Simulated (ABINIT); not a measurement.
# Ag3SI (Pm-3m): G0W0 with and without spin-orbit coupling, part 2 of 2

Aim: spinor G0W0 for Ag3SI (Pm-3m) beside the scalar-relativistic result.

ABINIT 10.8.3; PBEsol and many-body steps on it, plane waves. Known limits of the many-body steps: not at the basis limit; mesh may overstate the screening; screening head approximate; d shell near the gap, gap tends to lie low; no spin-orbit coupling in some runs; coarse k mesh.

So far. Step 4 (Scalar-relativistic): The gap on the mesh goes from 0.67 eV to 1.40 eV, a correction of +0.72 eV. Step 5 (Empty states on the mesh, 2×2×2 mesh, 202 bands): On this mesh the gap is 0.492 eV.

### 7. With spin-orbit coupling

This step: G0W0 on PBEsol with spin-orbit coupling, plane waves, norm-conserving pseudopotentials.

The input, run.abi:

```
acell 3*1.0 Angstrom
rprim 
  4.890000000000 0.000000000000 0.000000000000
  0.000000000000 4.890000000000 0.000000000000
  0.000000000000 0.000000000000 4.890000000000
ntypat 3
znucl 47 16 53
natom 5
typat 1 1 1 2 3
xred 
  0.500000000000 0.500000000000 0.000000000000
  0.000000000000 0.500000000000 0.500000000000
  0.500000000000 0.000000000000 0.500000000000
  0.500000000000 0.500000000000 0.500000000000
  0.000000000000 0.000000000000 0.000000000000
pp_dirpath "pseudos"
pseudos "Ag.upf, S.upf, I.upf"
ecut 37
nspinor 2
ngkpt 2 2 2
nshiftk 1
shiftk 0 0 0
kptopt 1
chksymbreak 0
istwfk *1
occopt 1
irdwfk 1
optdriver 4
nband 184
gwcalctyp 0
ecutsigx 37
symsigma 0
nkptgw 2
kptgw 
  0.5000000000 0.5000000000 0.0000000000
  0.0000000000 0.0000000000 0.0000000000
bdgw 
  67 74
  67 76
ecuteps 3.6
irdscr 1
ppmodel 1
indata_prefix "in"
outdata_prefix "out"
tmpdata_prefix "tmp"
```

The run is started by

```bash
$ OMP_NUM_THREADS=1 mpirun -n 4 abinit run.abi > log
```

Numbers of over 12 decimals in the logs are rounded to 6 here.

Log:

```text
.Version 10.8.3 of ABINIT. v10.8.2 released Aug 2026.

 Symmetries : space group Pm -3 m (#221); Bravais cP (primitive cubic)
[... echo of the input left out ...]
== DATASET  1 ==================================================================
-   mpi_nproc: 4, omp_nthreads: 1 (-1 if OMP is not activated)

--- !DatasetInfo
iteration_state: {dtset: 1, }
dimensions: {natom: 5, nkpt: 4, mband: 184, nsppol: 1, nspinor: 2, nspden: 1, mpw: 8480, }
cutoff_energies: {ecut:  37.0, pawecutdg:  -1.0, }
electrons: {nelect:   7.00000000E+01, charge:   0.00000000E+00, occopt:   1.00000000E+00, tsmear:   1.00000000E-02, }

 SIGMA: Calculation of the GW corrections

 Based on a program developped by R.W. Godby, V. Olevano, G. Onida, and L. Reining.
 Incorporated in ABINIT by V. Olevano, G.-M. Rignanese, and M. Torrent.
.Using double precision arithmetic ; gwpc =  8

[... cell and pseudopotentials left out ...]
--------------------------------------------------------------------------------

 ==== K-mesh for the wavefunctions ====
 Number of points in the irreducible wedge :     4
[... list of points left out ...]
 Together with 48 symmetry operations and time-reversal symmetry
 yields     8 points in the full Brillouin Zone.

 ==== Q-mesh for screening function ====
 Number of points in the irreducible wedge :     4
[... list of points left out ...]
 Together with 48 symmetry operations and time-reversal symmetry
 yields     8 points in the full Brillouin Zone.

 vcoul_init : cutoff-mode = AUXILIARY_FUNCTION
 q-points for optical limit:   1
     1)      0.000010    0.000020    0.000030
 setmesh: FFT mesh size selected  =    54x   54x   54
          total number of points  =       157464

 Number of electrons calculated from density =   70.0000; Expected =   70.0000
[...]
number of omega for Sigma on real axis              0
 max omega for Sigma on real axis  [eV]           0.00
 zcut for avoiding poles [eV]                     0.10

 EPSILON^-1 parameters (SCR file):
 dimension of the eps^-1 matrix on file            251
 dimension of the eps^-1 matrix used               251
 number of plane-waves for wavefunctions          8409
 number of bands                                   184
 number of q-points in IBZ                           4
 number of frequencies                               2
 number of real frequencies                          1
 number of imag frequencies                          1

 matrix elements of self-energy operator (all in [eV])

 Perturbative Calculation

--- !SelfEnergy_ee
iteration_state: {dtset: 1, }
kpoint     : [   0.500,    0.500,    0.000, ]
spin       : 1
KS_gap     :    0.713
QP_gap     :    1.434
Delta_QP_KS:    0.721
data: !SigmaeeData |
     Band     E0 <VxcDFT>   SigX SigC(E0)      Z dSigC/dE  Sig(E)    E-E0       E
       67   5.688 -16.924 -19.934   3.218   0.790  -0.266 -16.760   0.164   5.853
       68   5.688 -16.924 -19.934   3.218   0.790  -0.266 -16.760   0.164   5.853
       69   5.942 -17.376 -20.314   3.169   0.790  -0.266 -17.193   0.183   6.125
[...]
--- !SelfEnergy_ee
iteration_state: {dtset: 1, }
kpoint     : [   0.000,    0.000,    0.000, ]
spin       : 1
KS_gap     :    2.099
QP_gap     :    3.003
Delta_QP_KS:    0.903
data: !SigmaeeData |
     Band     E0 <VxcDFT>   SigX SigC(E0)      Z dSigC/dE  Sig(E)    E-E0       E
[...]
75   7.711 -12.975  -8.559  -3.267   0.807  -0.240 -12.048   0.927   8.637
       76   7.711 -12.975  -8.559  -3.267   0.807  -0.240 -12.048   0.928   8.638

== END DATASET(S) ==============================================================
================================================================================

 -outvars: echo values of variables after computation  --------
           etotal      0.0000000000E+00
            nband         184
             nkpt           4
          spgroup         221
 [... the other variables as echoed above ...]

 Calculation completed.
```

Wall time 72 s (4 MPI ranks of Arm Neoverse V1, shared host); peak memory 2.7 GiB; 4.8 min of CPU time.

This step gave:

| Quantity | Value |
| --- | --- |
| G0W0 gap on the points computed | 1.192 eV |
| starting gap on the mesh | 0.4917 eV |
| k of the valence top | 0.5, 0.5, 0 |
| k of the conduction bottom | 0, 0, 0 |
| Z at the valence top | 0.79 |
| Z at the conduction bottom | 0.798 |
| least direct G0W0 gap on the computed points | 1.434 eV |

Against G0W0 in ABINIT (2×2×2 mesh, 92 bands, screening to 98 eV, Godby-Needs plasmon pole), the gap moves by −0.203 eV.

### 8. The runs together

Times are wall times on 4 MPI ranks of Arm Neoverse V1, shared host, good to a factor of about two. A run's time includes the screening step that it read.

| run | mesh | bands | screening cutoff (eV) | DFT gap (eV) | gap on the mesh (eV) | direct (eV) | ε∞ used | time |
| --- | --- | --- | --- | --- | --- | --- | --- | --- |
| scalar-relativistic | 2×2×2 | 92 | 98 | 0.674 | 1.395 | 1.648 | 22.06 | 20 s |
| with spin-orbit coupling | 2×2×2 | 184 | 98 | 0.492 | 1.192 | 1.434 | 26.20 | 2.6 min |

### 9. Summary of results

* scalar-relativistic: 1.395 eV
* with spin-orbit coupling: 1.192 eV
* known limits: not at the basis limit; mesh may overstate the screening; screening head approximate; d shell near the gap, gap tends to lie low; no spin-orbit coupling in some runs; coarse k mesh

With spin-orbit coupling: −0.203 eV against scalar-relativistic, −0.183 eV of it in the start. Bands and cutoff are finite, so the gap is not at the basis limit. The miss can reach some tenths of an eV and take either sign; the mesh is an error of its own. In the G0W0 runs levels were corrected at 2 k points alone, so a gap called «on the mesh» is the least over those, and an edge elsewhere would be missed. The 2×2×2 mesh is coarse for this cell, which bears on the long-range parts of exchange and screening. For the PBEsol+SOC start: The RPA ε∞ on this mesh reaches over 25; with a narrow direct gap a coarse mesh can overstate it, and the correction is then too small. The long-wavelength limit of the screening leaves out the non-local commutator, which shifts ε∞. A d shell, filled or nearly so, lies near the gap. One-shot GW converges very slowly in bands there, not always from below, and on a semilocal start the gap tends to come out low; starts rich in exact exchange can overshoot instead.

[Paths, hosts, dates, memory and timing lines, banners, echoed tables and standing remarks are left out of the program output.]

[Logs are printed without paths, hosts, clocks, repeated set-up lines and the standing remarks that a program may print on its own settings, such as how far it seeks lower states.]

[Runs of the session that timed out or met a known fault of the program may be left out.]

[Hosts, paths, dates, database ids (printed as entryN), source tags and the programs' standing remarks are cut or masked in the printed files.]

[G0W0 gaps are taken among the corrected bands and points alone; a level outside them can change the order at an edge.]

[Where the unnamed code stands beside ABINIT at settings called matched, ABINIT's density can come from a denser mesh and the files from another edition; pairs whose starting gaps differed by over 0.03 eV were left out, so agreement reads better than it is.]
